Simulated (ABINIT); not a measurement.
# TePb (Fm-3m): G0W0 in ABINIT against the wavefunction cutoff in GW

Aim: move the wavefunction cutoff in GW of a G0W0 run on TePb (Fm-3m) over a wide range.

Program: ABINIT 10.8.3. Level of theory: PBE and many-body steps on it, plane waves. Results are calculated unless marked as measured.

### 1. The starting structure

Symmetry: Fm-3m, No. 225, cubic system. The conventional cell has a = 6.462 Å, b = 6.462 Å, c = 6.462 Å, α = 90.00°, β = 90.00°, γ = 90.00°. Nearest to Te lie 6 Pb at 3.23 Å. Nearest to Pb lie 6 Te at 3.23 Å. Farther neighbours and most contacts between anions are not listed.

The cell and positions come from the Crystallography Open Database and are kept as given unless a step says otherwise. Spin-orbit coupling is left out unless a step names it.

### 2. Screening, 4×4×4 mesh, 124 bands, screening to 163.3 eV

This step: ABINIT 10.8.3; RPA screening on PBE, plane waves, norm-conserving pseudopotentials.

The RPA dielectric matrix is built and inverted for each q.

Input file run.abi:

```
acell 3*1.0 Angstrom
rprim 
  -0.000000000000 3.231000000000 3.231000000000
  3.231000000000 0.000000000000 3.231000000000
  3.231000000000 3.231000000000 0.000000000000
ntypat 2
znucl 52 82
natom 2
typat 1 2
xred 
  0.500000000000 0.500000000000 0.500000000000
  0.000000000000 -0.000000000000 -0.000000000000
pp_dirpath "pseudos"
pseudos "Te.upf, Pb.upf"
ecut 34
ngkpt 4 4 4
nshiftk 1
shiftk 0 0 0
kptopt 1
chksymbreak 0
istwfk *1
occopt 1
irdwfk 1
optdriver 3
nband 124
ecuteps 6
inclvkb 2
awtr 1
symchi 1
ecutwfn 10.2
indata_prefix "in"
outdata_prefix "out"
tmpdata_prefix "tmp"
```

Launch:

```bash
OMP_NUM_THREADS=1 mpirun -n 8 abinit run.abi > log
```

Log:

```text
.Version 10.8.3 of ABINIT. v10.8.2 released Aug 2026.

 Symmetries : space group Fm -3 m (#225); Bravais cF (face-center cubic)
[... echo of the input left out ...]
== DATASET  1 ==================================================================
-   mpi_nproc: 8, omp_nthreads: 1 (-1 if OMP is not activated)

--- !DatasetInfo
iteration_state: {dtset: 1, }
dimensions: {natom: 2, nkpt: 8, mband: 124, nsppol: 1, nspinor: 1, nspden: 1, mpw: 725, }
cutoff_energies: {ecut:  10.2, pawecutdg:  -1.0, }
electrons: {nelect:   3.00000000E+01, charge:   0.00000000E+00, occopt:   1.00000000E+00, tsmear:   1.00000000E-02, }

 SCREENING: Calculation of the susceptibility and dielectric matrices

 Based on a program developped by R.W. Godby, V. Olevano, G. Onida, and L. Reining.
 Incorporated in ABINIT by V. Olevano, G.-M. Rignanese, and M. Torrent.
.Using double precision arithmetic ; gwpc =  8

[... cell and pseudopotentials left out ...]
--------------------------------------------------------------------------------

 ==== K-mesh for the wavefunctions ====
 Number of points in the irreducible wedge :     8
[... list of points left out ...]
 Together with 48 symmetry operations and time-reversal symmetry
 yields    64 points in the full Brillouin Zone.

 ==== Q-mesh for the screening function ====
 Number of points in the irreducible wedge :     8
[... list of points left out ...]
 Together with 48 symmetry operations and time-reversal symmetry
 yields    64 points in the full Brillouin Zone.

 setmesh: FFT mesh size selected  =    24x   24x   24
          total number of points  =        13824

 vcoul_init : cutoff-mode = AUXILIARY_FUNCTION
 q-points for optical limit:   1
     1)      0.000010    0.000020    0.000030

- screening: taking advantage of time-reversal symmetry
- Maximum band index for partially occupied states nbvw = 15
- Remaining bands to be divided among processors   nbcw = 109
- Number of bands treated by each node ~13

 Number of electrons calculated from density =   28.7221; Expected =   30.0000
 average of density, n =  0.063093
 r_s =    1.5583
 omega_plasma =   24.2295 [eV]

 calculating chi0 at frequencies [eV] :
  1    0.000000E+00    0.000000E+00
  2    0.000000E+00    2.422955E+01

--------------------------------------------------------------------------------
  q-point number  1        q = ( 0.000000, 0.000000, 0.000000) [r.l.u.]
--------------------------------------------------------------------------------
[... chi0 elements left out ...]
 For q-point:  0.000010 0.000020 0.000030
  dielectric constant =  38.6568
  dielectric constant without local fields =  41.7301

  Average fulfillment of the sum rule on Im[epsilon] for q-point    1 :     88.84  [%]
[... wings left out ...]
  q-point number  2        q = ( 0.250000, 0.000000, 0.000000) [r.l.u.]
--------------------------------------------------------------------------------
[... chi0 elements left out ...]
  Average fulfillment of the sum rule on Im[epsilon] for q-point    2 :    143.11  [%]

 [... 6 further q-points ...]
```

It took 38 s on 8 MPI ranks of Arm Neoverse N1, shared host; peak memory 0.96 GiB; 5 min of CPU time.

Numbers from this step:

```
ε∞ with local fields, on this mesh, along the program's q direction : 38.66
the same without local fields                                       : 41.73
plasma frequency                                                    : 24.23 eV
plane waves in the screening matrix                                 : 331
```

Local fields lower ε∞ by 7 %.

### 3. 10.2 Ha

This step: G0W0 on PBE, plane waves, norm-conserving pseudopotentials.

run.abi: that of step 2 with these lines changed.

```diff
@@ -23,8 +23,17 @@
 irdwfk 1
-optdriver 3
+optdriver 4
 nband 124
+gwcalctyp 0
+ecutsigx 10.2
+symsigma 1
+nkptgw 2
+kptgw 
+  0.5000000000 0.0000000000 0.0000000000
+  0.0000000000 0.0000000000 0.0000000000
+bdgw 
+  13 18
+  13 18
 ecuteps 6
-inclvkb 2
-awtr 1
-symchi 1
+irdscr 1
+ppmodel 1
 ecutwfn 10.2
```

Log:

```text
.Version 10.8.3 of ABINIT. v10.8.2 released Aug 2026.

 Symmetries : space group Fm -3 m (#225); Bravais cF (face-center cubic)
[... echo of the input left out ...]
== DATASET  1 ==================================================================
-   mpi_nproc: 8, omp_nthreads: 1 (-1 if OMP is not activated)

--- !DatasetInfo
iteration_state: {dtset: 1, }
dimensions: {natom: 2, nkpt: 8, mband: 124, nsppol: 1, nspinor: 1, nspden: 1, mpw: 725, }
cutoff_energies: {ecut:  10.2, pawecutdg:  -1.0, }
electrons: {nelect:   3.00000000E+01, charge:   0.00000000E+00, occopt:   1.00000000E+00, tsmear:   1.00000000E-02, }

 SIGMA: Calculation of the GW corrections

 Based on a program developped by R.W. Godby, V. Olevano, G. Onida, and L. Reining.
 Incorporated in ABINIT by V. Olevano, G.-M. Rignanese, and M. Torrent.
.Using double precision arithmetic ; gwpc =  8

[... cell and pseudopotentials left out ...]
--------------------------------------------------------------------------------

 ==== K-mesh for the wavefunctions ====
 Number of points in the irreducible wedge :     8
[... list of points left out ...]
 Together with 48 symmetry operations and time-reversal symmetry
 yields    64 points in the full Brillouin Zone.

 ==== Q-mesh for screening function ====
 Number of points in the irreducible wedge :     8
[... list of points left out ...]
 Together with 48 symmetry operations and time-reversal symmetry
 yields    64 points in the full Brillouin Zone.

 vcoul_init : cutoff-mode = AUXILIARY_FUNCTION
 q-points for optical limit:   1
     1)      0.000010    0.000020    0.000030
 setmesh: FFT mesh size selected  =    25x   25x   25
          total number of points  =        15625

 Number of electrons calculated from density =   28.7221; Expected =   30.0000
 average of density, n =  0.063093
 r_s =    1.5583
 omega_plasma =   24.2295 [eV]

 === KS Band Gaps ===
  >>>> For spin  1
   Minimum direct gap =   0.7358 [eV], located at k-point      :   0.5000  0.0000  0.0000
   Fundamental gap    =   0.7358 [eV], Top of valence bands at :   0.5000  0.0000  0.0000
                                       Bottom of conduction at :   0.5000  0.0000  0.0000
 SIGMA fundamental parameters:
 PLASMON POLE MODEL  1
 number of plane-waves for SigmaX                  725
 number of plane-waves for SigmaC and W            331
 number of plane-waves for wavefunctions           725
 number of bands                                   124
 number of independent spin polarizations            1
 number of spinorial components                      1
 number of k-points in IBZ                           8
 number of q-points in IBZ                           8
 number of symmetry operations                      48
 number of k-points in BZ                           64
 number of q-points in BZ                           64
 number of frequencies for dSigma/dE                 9
 frequency step for dSigma/dE [eV]                0.25
 number of omega for Sigma on real axis              0
 max omega for Sigma on real axis  [eV]           0.00
 zcut for avoiding poles [eV]                     0.10

 EPSILON^-1 parameters (SCR file):
 dimension of the eps^-1 matrix on file            331
 dimension of the eps^-1 matrix used               331
 number of plane-waves for wavefunctions           725
 number of bands                                   124
 number of q-points in IBZ                           8
 number of frequencies                               2
 number of real frequencies                          1
 number of imag frequencies                          1

 matrix elements of self-energy operator (all in [eV])

 Perturbative Calculation

--- !SelfEnergy_ee
iteration_state: {dtset: 1, }
kpoint     : [   0.500,    0.000,    0.000, ]
spin       : 1
KS_gap     :    0.736
QP_gap     :    1.121
Delta_QP_KS:    0.386
data: !SigmaeeData |
     Band     E0 <VxcDFT>   SigX SigC(E0)      Z dSigC/dE  Sig(E)    E-E0       E
       13   3.289 -11.891 -14.372   1.617   0.783  -0.276 -12.568  -0.676   2.613
       14   3.289 -11.891 -14.372   1.617   0.783  -0.276 -12.568  -0.676   2.613
       15   4.179 -12.227 -13.833   0.770   0.792  -0.263 -12.888  -0.661   3.518
       16   4.915  -9.857  -7.166  -3.035   0.802  -0.247 -10.132  -0.276   4.639
       17   5.451  -9.958  -7.458  -2.898   0.799  -0.251 -10.276  -0.318   5.132
       18   5.451  -9.958  -7.458  -2.898   0.799  -0.251 -10.276  -0.318   5.132

--- !SelfEnergy_ee
iteration_state: {dtset: 1, }
kpoint     : [   0.000,    0.000,    0.000, ]
spin       : 1
KS_gap     :    5.441
QP_gap     :    5.874
Delta_QP_KS:    0.433
data: !SigmaeeData |
     Band     E0 <VxcDFT>   SigX SigC(E0)      Z dSigC/dE  Sig(E)    E-E0       E
[...]
16   8.279 -10.851  -7.383  -3.946   0.783  -0.278 -11.226  -0.375   7.905
       17   8.279 -10.851  -7.383  -3.946   0.783  -0.278 -11.226  -0.375   7.905
       18   8.279 -10.851  -7.383  -3.946   0.783  -0.278 -11.226  -0.375   7.905

== END DATASET(S) ==============================================================
================================================================================

 -outvars: echo values of variables after computation  --------
           etotal      0.0000000000E+00
            nband         124
             nkpt           8
          spgroup         225
 [... the other variables as echoed above ...]

 Calculation completed.
```

Run time: 21 s. Hardware: 8 MPI ranks; peak memory 1.2 GiB; 2.8 min of CPU time.

This step gave:

| Quantity | Value |
| --- | --- |
| G0W0 gap on the points computed | 1.121 eV |
| starting gap on the mesh | 0.7358 eV |
| k of the valence top | 0.5, 0, 0 |
| k of the conduction bottom | 0.5, 0, 0 |
| Z at the valence top | 0.792 |
| Z at the conduction bottom | 0.802 |
| least direct G0W0 gap on the computed points | 1.121 eV |

### 4. Screening, 4×4×4 mesh, 124 bands, screening to 163.3 eV

This step: RPA screening on PBE, plane waves, norm-conserving pseudopotentials.

run.abi: that of step 3 with these lines changed.

```diff
@@ -23,18 +23,9 @@
 irdwfk 1
-optdriver 4
+optdriver 3
 nband 124
-gwcalctyp 0
-ecutsigx 10.2
-symsigma 1
-nkptgw 2
-kptgw 
-  0.5000000000 0.0000000000 0.0000000000
-  0.0000000000 0.0000000000 0.0000000000
-bdgw 
-  13 18
-  13 18
 ecuteps 6
-irdscr 1
-ppmodel 1
-ecutwfn 10.2
+inclvkb 2
+awtr 1
+symchi 1
+ecutwfn 17
 indata_prefix "in"
```

Log:

```text
.Version 10.8.3 of ABINIT. v10.8.2 released Aug 2026.

 Symmetries : space group Fm -3 m (#225); Bravais cF (face-center cubic)
[... echo of the input left out ...]
== DATASET  1 ==================================================================
-   mpi_nproc: 8, omp_nthreads: 1 (-1 if OMP is not activated)

--- !DatasetInfo
iteration_state: {dtset: 1, }
dimensions: {natom: 2, nkpt: 8, mband: 124, nsppol: 1, nspinor: 1, nspden: 1, mpw: 1540, }
cutoff_energies: {ecut:  17.0, pawecutdg:  -1.0, }
electrons: {nelect:   3.00000000E+01, charge:   0.00000000E+00, occopt:   1.00000000E+00, tsmear:   1.00000000E-02, }

 SCREENING: Calculation of the susceptibility and dielectric matrices

 Based on a program developped by R.W. Godby, V. Olevano, G. Onida, and L. Reining.
 Incorporated in ABINIT by V. Olevano, G.-M. Rignanese, and M. Torrent.
.Using double precision arithmetic ; gwpc =  8

[... cell and pseudopotentials left out ...]
--------------------------------------------------------------------------------

 ==== K-mesh for the wavefunctions ====
 Number of points in the irreducible wedge :     8
[... list of points left out ...]
 Together with 48 symmetry operations and time-reversal symmetry
 yields    64 points in the full Brillouin Zone.

 ==== Q-mesh for the screening function ====
 Number of points in the irreducible wedge :     8
[... list of points left out ...]
 Together with 48 symmetry operations and time-reversal symmetry
 yields    64 points in the full Brillouin Zone.

 setmesh: FFT mesh size selected  =    25x   25x   25
          total number of points  =        15625

 vcoul_init : cutoff-mode = AUXILIARY_FUNCTION
 q-points for optical limit:   1
     1)      0.000010    0.000020    0.000030

- screening: taking advantage of time-reversal symmetry
- Maximum band index for partially occupied states nbvw = 15
- Remaining bands to be divided among processors   nbcw = 109
- Number of bands treated by each node ~13

 Number of electrons calculated from density =   29.8851; Expected =   30.0000
 average of density, n =  0.065647
 r_s =    1.5378
 omega_plasma =   24.7152 [eV]

 calculating chi0 at frequencies [eV] :
  1    0.000000E+00    0.000000E+00
  2    0.000000E+00    2.471522E+01

--------------------------------------------------------------------------------
  q-point number  1        q = ( 0.000000, 0.000000, 0.000000) [r.l.u.]
--------------------------------------------------------------------------------
[... chi0 elements left out ...]
 For q-point:  0.000010 0.000020 0.000030
  dielectric constant =  38.7109
  dielectric constant without local fields =  41.7907

  Average fulfillment of the sum rule on Im[epsilon] for q-point    1 :     86.88  [%]
[... wings left out ...]
  q-point number  2        q = ( 0.250000, 0.000000, 0.000000) [r.l.u.]
--------------------------------------------------------------------------------
[... chi0 elements left out ...]
  Average fulfillment of the sum rule on Im[epsilon] for q-point    2 :    114.45  [%]

 [... 6 further q-points ...]
```

The job ended after 39 s (8 MPI ranks; peak memory 1.1 GiB; 5.3 min of CPU time).

Numbers from this step:

- ε∞ with local fields, on this mesh, along the program's q direction: 38.71
- the same without local fields: 41.79
- plasma frequency: 24.72 eV
- plane waves in the screening matrix: 331

### 5. 17 Ha

The self-energy is evaluated for the states that the input lists, and the levels follow from it, in one-shot runs by the linearised quasiparticle equation.

This step: G0W0 on PBE, plane waves, norm-conserving pseudopotentials.

run.abi: that of step 4 with these lines changed.

```diff
@@ -23,8 +23,17 @@
 irdwfk 1
-optdriver 3
+optdriver 4
 nband 124
+gwcalctyp 0
+ecutsigx 17
+symsigma 1
+nkptgw 2
+kptgw 
+  0.5000000000 0.0000000000 0.0000000000
+  0.0000000000 0.0000000000 0.0000000000
+bdgw 
+  13 18
+  13 18
 ecuteps 6
-inclvkb 2
-awtr 1
-symchi 1
+irdscr 1
+ppmodel 1
 ecutwfn 17
```

Log:

```text
.Version 10.8.3 of ABINIT. v10.8.2 released Aug 2026.

 Symmetries : space group Fm -3 m (#225); Bravais cF (face-center cubic)
[... echo of the input left out ...]
== DATASET  1 ==================================================================
-   mpi_nproc: 8, omp_nthreads: 1 (-1 if OMP is not activated)

--- !DatasetInfo
iteration_state: {dtset: 1, }
dimensions: {natom: 2, nkpt: 8, mband: 124, nsppol: 1, nspinor: 1, nspden: 1, mpw: 1540, }
cutoff_energies: {ecut:  17.0, pawecutdg:  -1.0, }
electrons: {nelect:   3.00000000E+01, charge:   0.00000000E+00, occopt:   1.00000000E+00, tsmear:   1.00000000E-02, }

 SIGMA: Calculation of the GW corrections

 Based on a program developped by R.W. Godby, V. Olevano, G. Onida, and L. Reining.
 Incorporated in ABINIT by V. Olevano, G.-M. Rignanese, and M. Torrent.
.Using double precision arithmetic ; gwpc =  8

[... cell and pseudopotentials left out ...]
--------------------------------------------------------------------------------

 ==== K-mesh for the wavefunctions ====
 Number of points in the irreducible wedge :     8
[... list of points left out ...]
 Together with 48 symmetry operations and time-reversal symmetry
 yields    64 points in the full Brillouin Zone.

 ==== Q-mesh for screening function ====
 Number of points in the irreducible wedge :     8
[... list of points left out ...]
 Together with 48 symmetry operations and time-reversal symmetry
 yields    64 points in the full Brillouin Zone.

 vcoul_init : cutoff-mode = AUXILIARY_FUNCTION
 q-points for optical limit:   1
     1)      0.000010    0.000020    0.000030
 setmesh: FFT mesh size selected  =    36x   36x   36
          total number of points  =        46656

 Number of electrons calculated from density =   29.8851; Expected =   30.0000
[...]
number of omega for Sigma on real axis              0
 max omega for Sigma on real axis  [eV]           0.00
 zcut for avoiding poles [eV]                     0.10

 EPSILON^-1 parameters (SCR file):
 dimension of the eps^-1 matrix on file            331
 dimension of the eps^-1 matrix used               331
 number of plane-waves for wavefunctions          1471
 number of bands                                   124
 number of q-points in IBZ                           8
 number of frequencies                               2
 number of real frequencies                          1
 number of imag frequencies                          1

 matrix elements of self-energy operator (all in [eV])

 Perturbative Calculation

--- !SelfEnergy_ee
iteration_state: {dtset: 1, }
kpoint     : [   0.500,    0.000,    0.000, ]
spin       : 1
KS_gap     :    0.736
QP_gap     :    1.088
Delta_QP_KS:    0.352
data: !SigmaeeData |
     Band     E0 <VxcDFT>   SigX SigC(E0)      Z dSigC/dE  Sig(E)    E-E0       E
       13   3.289 -11.787 -14.353   1.598   0.783  -0.276 -12.545  -0.758   2.532
       14   3.289 -11.787 -14.353   1.598   0.783  -0.276 -12.545  -0.758   2.532
       15   4.179 -12.148 -13.777   0.756   0.792  -0.263 -12.839  -0.692   3.487
[...]
--- !SelfEnergy_ee
iteration_state: {dtset: 1, }
kpoint     : [   0.000,    0.000,    0.000, ]
spin       : 1
KS_gap     :    5.441
QP_gap     :    5.912
Delta_QP_KS:    0.471
data: !SigmaeeData |
     Band     E0 <VxcDFT>   SigX SigC(E0)      Z dSigC/dE  Sig(E)    E-E0       E
[...]
17   8.279 -10.801  -7.344  -3.967   0.783  -0.278 -11.200  -0.399   7.880
       18   8.279 -10.801  -7.344  -3.967   0.783  -0.278 -11.200  -0.399   7.880

== END DATASET(S) ==============================================================
================================================================================

 -outvars: echo values of variables after computation  --------
           etotal      0.0000000000E+00
            nband         124
             nkpt           8
          spgroup         225
 [... the other variables as echoed above ...]

 Calculation completed.
```

Wall time 22 s (8 MPI ranks); peak memory 1.3 GiB.

This step gave:

- G0W0 gap on the points computed: 1.088 eV
- starting gap on the mesh: 0.7358 eV
- k of the valence top: 0.5, 0, 0
- k of the conduction bottom: 0.5, 0, 0
- Z at the valence top: 0.792
- Z at the conduction bottom: 0.801
- least direct G0W0 gap on the computed points: 1.088 eV

The gap on the mesh goes from 0.74 eV to 1.09 eV, a correction of +0.35 eV.

(Continued in part 2 of 2.)

[Paths, hosts, dates, memory and timing lines, banners, echoed tables and standing remarks are left out of the program output.]

[Logs are printed without paths, hosts, clocks, repeated set-up lines and the standing remarks that a program may print on its own settings, such as how far it seeks lower states.]

[Runs of the session that timed out or met a known fault of the program may be left out.]

[Hosts, paths, dates, database ids (printed as entryN), source tags and the programs' standing remarks are cut or masked in the printed files.]

[G0W0 gaps are taken among the corrected bands and points alone; a level outside them can change the order at an edge.]

[Where the unnamed code stands beside ABINIT at settings called matched, ABINIT's density can come from a denser mesh and the files from another edition; pairs whose starting gaps differed by over 0.03 eV were left out, so agreement reads better than it is.]
